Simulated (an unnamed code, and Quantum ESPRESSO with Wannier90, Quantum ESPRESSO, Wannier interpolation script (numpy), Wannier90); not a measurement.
## Do two codes agree on the Hall response of NbRu?

Aim: run one cell of NbRu through two programs and see how far the Hall conductivities agree.

Calculated with the unnamed code, and Quantum ESPRESSO with Wannier90; PBE, plane waves, spinors with spin–orbit coupling; Wannier interpolation.

## Step 1: Starting point

It takes space group C2/m (No. 12, monoclinic). Conventional cell: a = 4.658 Å, b = 3.274 Å, c = 4.237 Å, α = 90.00°, β = 90.20°, γ = 90.00°. Nearest to Nb lie 4 Ru at 2.68 Å and 4 Nb at 2.85 Å. Nearest to Ru lie 4 Nb at 2.68 Å and 4 Ru at 2.85 Å. Farther neighbours are not listed.

The cell is taken from the Materials Project. The cell comes from a database of computed structures and need not be a phase that has been made.

## Step 2: Self-consistent run, the unnamed code

Without spin–orbit coupling the spin Hall conductivity of a non-magnetic crystal vanishes, so the run uses two-component states. It also sets the energy scale for the windows of the Wannier step. A path through the zone is solved too, as a test for the model.

input.yaml

```yaml
crystal:
  lattice:
    - [2.328933252, -1.637125, 0.0]
    - [2.328933252, 1.637125, 0.0]
    - [-0.0144865691, 0.0, 4.2370870204]
  atoms:
    - { symbol: Nb, position: [0.0, 0.0, 0.0] }
    - { symbol: Ru, position: [0.5, 0.5, 0.5] }
kpoints:
  mp_grid: { grid: [8, 8, 5] }
  band_path:
    path:
      - [0.0, 0.0, 0.0]
      - [-0.3735363265, 0.3735363265, 0.0]
      - [-0.6264636735, -0.3735363265, 0.0]
      - [-0.5, -0.5, 0.0]
      - [0.0, 0.0, 0.0]
      - [-0.5, -0.5, 0.5]
    npoints: 15
scf:
  occupations: { method: fermi_dirac, width: 0.05 }
  n_extra_bands: 25
  max_iter: 120
hamiltonian:
  xc: pbe
  pseudopotentials: { kind: nc_fr }
magnetization:
  noncollinear: true
  spin_orbit: true
basis:
  ecutwfc: 910.0
output:
  write_bands: true
  eigenvalues: true
checkpoint:
  write: ck
```

Started as:

```
$ dft run input.yaml --threads 2 --pin off --max-ram 6144MiB --backend cpu --events-out ev --progress --plain --runs-dir out
```

Numbers of over 12 decimals in the logs are rounded to 6 here.

Output:

```text
Warning: basis.ecutwfc = 910 eV is below the records' recommended 1142.878222 eV, and the density's cutoff is lower with it unless basis.ecutrho_ratio is high enough to keep the records' density cutoff: compare with a run at a higher cutoff
scf.n_extra_bands = 25 over 29 filled bands (N_el = 29.0): the run solves 54 bands
Engine: dft, aarch64-unknown-linux-gnu
Pseudopotentials: kind: nc_fr
[...]
k-point 0: bands = [... 25 lower, 18.5515, 19.5821, 19.5821, 19.9455, 19.9455, 20.8944, 20.8944, 22.7436, ... 21 higher]
  k-point 1: bands = [... 25 lower, 18.6786, 19.3247, 19.3247, 19.8951, 19.8951, 20.1950, 20.1950, 21.8581, ... 21 higher]
  k-point 2: bands = [... 25 lower, 18.8192, 19.0127, 19.0127, 19.3231, 19.3231, 19.8240, 19.8240, 20.3710, ... 21 higher]
  k-point 92: bands = [... 25 lower, 17.8292, 19.4213, 19.4213, 20.6537, 20.6537, 21.4136, 21.4136, 21.9891, ... 21 higher]
[key lines of the parts left out:]
SCF converged after 9 iterations
Magnetization: |M| = 0.0000 μB,  M = (+0.0000, +0.0000, +0.0000) μB
Free energy (F): -4445.432009 eV
Fermi energy:    20.181802 eV
```

Elapsed: 50 s, on 2 threads of Arm Neoverse V2, shared host; peak memory 0.76 GiB; 100 s of CPU time.

Numbers from this step:

| Quantity | Value |
| --- | --- |
| Fermi energy | 20.18 eV |

The run, held to time reversal, converged; its Fermi energy lies at 20.18 eV on this program's zero.

The cutoff lies under the one recommended for these potentials, to save time; total energies need not be converged at it.

## Step 3: Overlaps and projections

The dense sums are done on a tight-binding model made from this coarse mesh. The frozen window covers the Fermi energy, where the model has to be best; the outer window reaches high to give the trial orbitals states to project on.

Trial orbitals: Nb 5s, Nb 5p, Nb 4d, Ru 5s, Ru 5p and Ru 4d (36 spinor functions). The windows are counted from the Fermi energy of the run before: outer to 38.9 eV above it, frozen to 3.0 eV.

input.yaml, the sections that differ from step 2:

```yaml
kpoints:
  mp_grid: { grid: [8, 8, 5] }
checkpoint:
  read: ck
  post_process_only: true
output:
  wannier:
    kmesh: [5, 5, 3]
    projections:
      - { species: Nb, l: s, shell: 5 }
      - { species: Nb, l: p, shell: 5 }
      - { species: Nb, l: d, shell: 4 }
      - { species: Ru, l: s, shell: 5 }
      - { species: Ru, l: p, shell: 5 }
      - { species: Ru, l: d, shell: 4 }
    seedname: w
    disentanglement: { window: [13.03, 59.11], frozen_window: [13.03, 23.18] }
# crystal, scf, hamiltonian, magnetization, basis: as in step 2
```

Output:

```text
[...]
Nb: the file doesn't list 5p, so it is added from the neutral free atom
Ru: the file doesn't list 5p, so it is added from the neutral free atom
[...]
Crystal: 2 atoms, lattice volume = 32.310 Å³
Basis set: ecut = 910 eV, 2007 PW (Γ)
Bands: 54, of which v1, the nominal top of the filled ones, is band 29 counted from 1 (28 counted from 0)
Symmetry: 4 space group operations + 4 with time reversal
[...]
--- Band table (eV; the first three rows and the last of 93) ---
  k-point 0: bands = [... 25 lower, 18.5515, 19.5821, 19.5821, 19.9455, 19.9455, 20.8944, 20.8944, 22.7436, ... 21 higher]
  k-point 1: bands = [... 25 lower, 18.6786, 19.3247, 19.3247, 19.8951, 19.8951, 20.1950, 20.1950, 21.8581, ... 21 higher]
  k-point 2: bands = [... 25 lower, 18.8192, 19.0127, 19.0127, 19.3231, 19.3231, 19.8240, 19.8240, 20.3710, ... 21 higher]
  k-point 92: bands = [... 25 lower, 17.8292, 19.4213, 19.4213, 20.6537, 20.6537, 21.4136, 21.4136, 21.9891, ... 21 higher]
[key lines of the parts left out:]
Magnetization: |M| = 0.0000 μB,  M = (+0.0000, +0.0000, +0.0000) μB
Free energy (F): -4445.432009 eV
Fermi energy:    20.181802 eV
```

It took 97 s on 2 threads; peak memory 0.74 GiB.

The run warns that some states missed the solver's threshold; the test on the path below shows whether that reached the model.

The run wrote the overlaps, projections and energies for the next step.

## Step 4: Berry-phase sums

The spin Berry curvature peaks sharply where spin–orbit coupling splits states near the Fermi energy, so the sum is repeated on finer meshes, and a temperature smooths the occupation step.

A script picks the subspace from the projections, lowers the spread by a short descent, and takes spin and orbital operators from the orthonormalised projections. Pairs of states closer than 0.02 eV are damped in the spin and orbital sums (the key broadening serves the optics alone). Meshes are rounded to multiples of the Wannier mesh, and the results are averaged over the point group, which imposes its zeros and equalities. The tops of the windows are set anew from the energies on the Wannier mesh. 

berry.in

```
seed = w
model = projections
fermi_energy = 20.18180
temperature = 300
threads = 2
electrons = 13
meshes = 15 15 9  30 30 18  50 50 30
reduce_mesh = true
outer_window = 13.03 56.78
frozen_window = 13.03 23.18
subspace_iterations = 15
spread_steps = 150
start = atomic
broadening = 0.05
bands_file = bands.tsv
path = 0 0 0  -0.37353633 0.37353633 -0  -0.62646367 -0.37353633 0  -0.5 -0.5 0  0 0 0  -0.5 -0.5 0.5
check_window = 1.5
```

Started as:

```
$ python berry.py berry.in
```

Output:

```text
Wannier interpolation of Berry-phase quantities

 bands 84, functions 36, k-points 75 (5 5 3), neighbours 12
 states in the outer window: 60 to 66; frozen: 18 to 24
 subspace: Omega_I = 33.5561 A^2 after 15 iterations; least singular value of the projections 2.76e-02; spread descent 150 steps; share on the trial orbitals 0.9869
 total spread 41.2434 A^2
   n      centre (A)                     spread (A^2)
   1    0.6421   -0.0001   -0.5931     1.3237
   2   -0.6534    0.0003    0.5935     1.3270
   3    0.6442    0.0004    0.5972     1.3264
   4   -0.6304   -0.0003   -0.6025     1.3266
   5   -0.6434    0.0008   -0.5891     1.3221
   6    0.6556   -0.0008    0.5861     1.3238
[...]
sums are averaged over 8 operations of the point group (4 with time reversal)
 Fermi level of the model for 13 electrons at 300 K: 20.1840 eV (+2 meV from the typed one)

 bands on the path within 1.5 eV of the Fermi level: miss against the run's own, r.m.s. 24.8 meV, largest 128 meV (818 levels)
 model ready after 28 s

 anomalous Hall conductivity at the Fermi level (S/cm)
   mesh            T = 0: yz          zx          xy    |  T: yz          zx          xy       seconds   points summed
   15   15    9          0.0         0.0         0.0  |         0.0         0.0         0.0       2.8      2025
   30   30   18          0.0         0.0         0.0  |         0.0         0.0         0.0       6.7      5100
   50   50   30          0.0         0.0         0.0  |         0.0         0.0         0.0      28.1     21150
 mesh 15 15 9: spin Hall z:xy x:yz y:zx     251.5     615.2     -32.2; orbital    3193.3    5018.7    2163.1; Nernst   0.000   0.000   0.000
 mesh 30 30 18: spin Hall z:xy x:yz y:zx     144.1     320.3     -27.0; orbital    3999.2    5148.4    2636.0; Nernst   0.000   0.000   0.000
 mesh 50 50 30: spin Hall z:xy x:yz y:zx     164.3     412.5      15.1; orbital    3912.9    5158.7    2289.3; Nernst   0.000   0.000   0.000
 largest part removed by the averaging on the shifted mesh 15 15 9 (noise of model and mesh): ahc 26, shc 97, ohc 862

 at the Fermi level, T = 300 K: states below 13.003, density of states 2.620 /eV a cell
[...]
plasma energies xx yy zz (eV):    6.700    6.664    7.039
[...]
spin Hall conductivity ((hbar/e) S/cm); rows current, columns field
   x         0.0       -9.3        0.0
            19.6        0.0      412.5
             0.0     -443.3        0.0
   y         9.1        0.0       -1.3
             0.0        2.0        0.0
            15.1        0.0        0.8
   z         0.0      164.3        0.0
          -186.5        0.0      -15.5
             0.0        8.2        0.0
 orbital (atom-centred) Hall conductivity ((hbar/e) S/cm); rows current, columns field
   x         0.0       14.7        0.0
            -8.8        0.0     5158.7
             0.0    -4777.5        0.0
   y        -4.8        0.0    -1516.5
             0.0      -24.1        0.0
          2289.3        0.0       11.4
   z         0.0     3912.9        0.0
         -2788.6        0.0       41.2
             0.0       -3.1        0.0
[...]
done after 66 s
```

It took 66 s on 2 threads; peak memory 0.52 GiB; 1.8 min of CPU time.

The model follows the run's bands within 1.5 eV of the Fermi energy to 25 meV r.m.s. and 128 meV at worst, inside the 50 and 400 meV that were set as limits.

On the meshes from coarse to fine the spin Hall component z:xy at 300 K reads 252, 144 and 164 (hbar/e) S/cm. The last step changes it by about 12 %, so the sum is not converged.

T = 300 K, mesh [50, 50, 30]. The spin Hall conductivity by shift of the Fermi energy, zero at the neutral filling; values in (hbar/e) S/cm:

| shift of the Fermi energy (eV) | z:xy | x:yz | y:zx |
| --- | --- | --- | --- |
| -1.50 | -186 | -591 | 27.1 |
| -1.35 | -255 | -374 | -330 |
| -1.20 | -343 | -250 | -534 |
| -1.05 | -290 | -244 | -375 |
| -0.95 | -284 | -156 | -338 |
| -0.80 | -282 | -122 | -303 |
| -0.65 | -175 | -134 | -318 |
| -0.50 | -56.3 | -116 | -276 |
| -0.35 | 148 | -0.9 | -112 |
| -0.20 | 321 | 98.8 | -17.4 |
| -0.05 | 196 | 330 | 16.5 |
| 0.00 | 164 | 412 | 15.1 |
| 0.05 | 145 | 415 | 9.1 |
| 0.20 | 26.4 | 269 | 44.7 |
| 0.35 | -226 | 135 | 88.8 |
| 0.50 | -536 | 120 | 56.9 |
| 0.65 | -305 | 82.9 | -10.8 |
| 0.80 | -68.6 | 231 | -61.1 |
| 0.95 | -8.2 | 110 | 26.6 |
| 1.05 | 22.5 | 66.9 | 123 |
| 1.20 | 41.9 | 56.1 | 266 |
| 1.35 | 96.2 | 21.3 | 53 |
| 1.50 | 72.9 | 79.1 | -52.5 |

## Step 5: Self-consistent run, Quantum ESPRESSO

The second program starts from the same cell.

scf.in

```
&control
  calculation = 'scf', prefix = 'w', outdir = './tmp', pseudo_dir = './pseudo'
/
&system
  ibrav = 0, nat = 2, ntyp = 2
  ecutwfc = 85
  occupations = 'smearing', smearing = 'mv', degauss = 0.009996
  nbnd = 55
  noncolin = .true., lspinorb = .true.
/
&electrons
  conv_thr = 1e-09, mixing_beta = 0.4, mixing_mode = 'plain', electron_maxstep = 100
/
CELL_PARAMETERS angstrom
 2.32893325 -1.63712500 0.00000000
 2.32893325 1.63712500 0.00000000
 -0.01448657 0.00000000 4.23708702
ATOMIC_SPECIES
 Nb 1.0 Nb.upf
 Ru 1.0 Ru.upf
ATOMIC_POSITIONS crystal
 Nb 0.00000000 0.00000000 0.00000000
 Ru 0.50000000 0.50000000 0.50000000
K_POINTS automatic
 8 8 5 0 0 0
```

Started as:

```
$ OMP_NUM_THREADS=1 mpirun -n 2 pw.x -nk 2 -in scf.in > scf.out
```

Output:

```text
[excerpt: banner, timings and solver notes left out]
Program PWSCF v.7.5 starts
     bravais-lattice index     =            0
     lattice parameter (alat)  =       5.3796  a.u.
     unit-cell volume          =     218.0383 (a.u.)^3
     number of atoms/cell      =            2
     number of atomic types    =            2
     number of electrons       =        29.00
     number of Kohn-Sham states=           55
[...]
Called by electrons:
     Called by c_bands:
     Called by *egterg:
     Called by h_psi:
     General routines
     Parallel routines
=------------------------------------------------------------------------------=
   JOB DONE.
=------------------------------------------------------------------------------=
=------------------------------------------------------------------------------=
   JOB DONE.
=------------------------------------------------------------------------------=
[key lines of the parts left out:]
!    total energy              =    -326.73627650 Ry
the Fermi energy is    20.1794 ev
convergence has been achieved in  10 iterations
```

Read from the output:

```
Fermi energy : 20.18 eV
```

The run, held to time reversal, converged; its Fermi energy lies at 20.18 eV on this program's zero.

## Step 6: Non-self-consistent run

This interface needs every point of a uniform mesh, without symmetry, and many empty states for the outer window.

nscf.in

```
&control
  calculation = 'nscf', prefix = 'w', outdir = './tmp', pseudo_dir = './pseudo', verbosity = 'low'
/
&system
  ibrav = 0, nat = 2, ntyp = 2
  ecutwfc = 85
  occupations = 'smearing', smearing = 'mv', degauss = 0.009996
  nbnd = 90
  noncolin = .true., lspinorb = .true.
  nosym = .true., noinv = .true.
/
&electrons
  conv_thr = 1e-09, mixing_beta = 0.4, mixing_mode = 'plain', electron_maxstep = 100, diago_full_acc = .true.
/
CELL_PARAMETERS angstrom
 2.32893325 -1.63712500 0.00000000
 2.32893325 1.63712500 0.00000000
 -0.01448657 0.00000000 4.23708702
ATOMIC_SPECIES
 Nb 1.0 Nb.upf
 Ru 1.0 Ru.upf
ATOMIC_POSITIONS crystal
 Nb 0.00000000 0.00000000 0.00000000
 Ru 0.50000000 0.50000000 0.50000000
K_POINTS crystal
75
 0.0000000000 0.0000000000 0.0000000000 0.01333333
 0.0000000000 0.0000000000 0.3333333333 0.01333333
 0.0000000000 0.0000000000 0.6666666667 0.01333333
 ... (the rest of the uniform mesh)
```

Started as:

```
$ OMP_NUM_THREADS=1 mpirun -n 2 pw.x -nk 2 -in nscf.in > nscf.out
```

Output:

```text
[excerpt: banner, timings and solver notes left out]
[banner, memory and clock lines left out]
     bravais-lattice index     =            0
     lattice parameter (alat)  =       5.3796  a.u.
     unit-cell volume          =     218.0383 (a.u.)^3
     number of atoms/cell      =            2
     number of atomic types    =            2
     number of electrons       =        29.00
     number of Kohn-Sham states=           90
     kinetic-energy cutoff     =      85.0000  Ry
     charge density cutoff     =     340.0000  Ry
[...]
43.8901  43.8901  44.9008  44.9008  45.2528  45.2528  46.7571  46.7571
    49.6287  49.6287  50.1244  50.1244  51.2978  51.2978  51.7486  51.7486
    52.7265  52.7265  53.3164  53.3164  54.8336  54.8336  55.5313  55.5313
    55.6396  55.6396  56.8463  56.8463  59.8130  59.8130  61.7992  61.7992
    65.4484  65.4484
     the Fermi energy is    20.2393 ev
     (compare with:    20.1794 eV, computed in scf)
     XML data file, pseudopotentials, collected wavefunctions
```

## Step 7: Overlaps, projections and spin matrices

Overlaps between neighbouring points give spreads and the position operator; the spin matrices serve the spin current.

pw2wan.in

```
&inputpp
  outdir = './tmp', prefix = 'w', seedname = 'w'
  write_mmn = .true., write_amn = .true., write_spn = .true., spn_formatted = .true.
/
```

Started as:

```
$ OMP_NUM_THREADS=1 mpirun -n 2 pw2wannier90.x -in pw2wan.in > pw2wannier90.out
```

Output:

```text
[excerpt: banner, timings and solver notes left out]
[banner, memory and clock lines left out]
     Reading nscf_save data
     ./tmp/w.save/
     IMPORTANT: XC functional enforced from input :
     Exchange-correlation= PBE
                           (   1   4   3   4   0   0   0)
     Any further DFT definition will be discarded
     Please, verify this is what you really want
     Reading collected, re-writing distributed wavefunctions
      Spin CASE ( non-collinear )
  Wannier mode is: standalone
  -----------------
  *** Reading nnkp
  -----------------
[...]
0.000000    0.000000    0.000000  1  1  1    1.000000
[... cut ...]
  *** Compute  A projections
  Number of local k points =       75
  AMN calculated
  ---------------
  *** Compute  M
  ---------------
  Number of local k points =       75
  MMN calculated
  ------------------
  *** Compute  Spin
  ------------------
  Number of local k points =       75
  SPIN calculated
  *** Orbital terms are not computed
  *** SHC terms are not computed
  ----------------
  *** Write bands
  ----------------
  *** Plot info is not printed
  *** Parity info is not printed
  ------------
  *** Stop pp
  ------------
     Internal routines:
     Internal routines:
```

## Step 8: Wannier90

The subspace is chosen for smoothness across the zone with the frozen states kept; with no localisation steps the functions are the projections of the trial orbitals on that subspace.

w.win

```
num_wann = 36
num_bands = 74
exclude_bands = 1-16
dis_win_max = 61.29
dis_froz_max = 23.18
dis_num_iter = 100
dis_conv_tol = 1e-7
dis_mix_ratio = 0.8
num_iter = 0
conv_tol = 1e-6
conv_window = 4
num_print_cycles = 50
guiding_centres = true
spinors = true
spn_formatted = true
write_u_matrices = true
begin projections
f=0.000000,0.000000,0.000000:s;p;d
f=0.500000,0.500000,0.500000:s;p;d
end projections
begin unit_cell_cart
ang
 2.32893325 -1.63712500 0.00000000
 2.32893325 1.63712500 0.00000000
 -0.01448657 0.00000000 4.23708702
end unit_cell_cart
begin atoms_frac
Nb 0.00000000 0.00000000 0.00000000
Ru 0.50000000 0.50000000 0.50000000
end atoms_frac
mp_grid = 5 5 3
begin kpoints
 0.0000000000 0.0000000000 0.0000000000
 0.0000000000 0.0000000000 0.3333333333
 0.0000000000 0.0000000000 0.6666666667
 ... (the rest of the uniform mesh)
end kpoints
```

Started as:

```
$ OMP_NUM_THREADS=1 mpirun -n 2 wannier90.x w > wannier90.out
```

Output:

```text
[excerpt: banners, tables of k-points and intermediate centres left out]
                                    SYSTEM
                                    ------
                              Lattice Vectors (Ang)
                    a_1     2.328933  -1.637125   0.000000
                    a_2     2.328933   1.637125   0.000000
                    a_3    -0.014487   0.000000   4.237087
                   Unit Cell Volume:      32.30995  (Ang^3)
                        Reciprocal-Space Vectors (Ang^-1)
                    b_1     1.348941  -1.918969   0.004612
[...]
 All done: wannier90 exiting
```

Wannier90's subspace iteration was stopped at its cap, which is common practice; the check of the interpolation is the first test of the model.

Read from the output:

* gauge-invariant spread: 31.48 Å²
* diagonal spread: 4.44e-4 Å²
* off-diagonal spread: 21.90 Å²
* total spread: 53.39 Å²

Interpolated by postw90 (geninterp) along a path through the zone, the model misses the run's bands near the Fermi energy by 17 meV r.m.s. (74 meV at most).

(Continued in part 2 of 2.)

[Logs and program files are shortened in this print: banners, set-up blocks, solver, clock and traceback lines can be left out without a mark of their own.]

[Logs are printed without paths, hosts, clocks, repeated set-up lines and the standing remarks that a program may print on its own settings, such as how far it seeks lower states.]

[Hosts, paths, dates, database ids (printed as entryN), source tags and the programs' standing remarks are cut or masked in the printed files.]

[Where a cell is said to come from a database of computed structures, the database is the Materials Project.]

[Lattice constants of own cells that a recipe calls measured were typed without a cited source.]
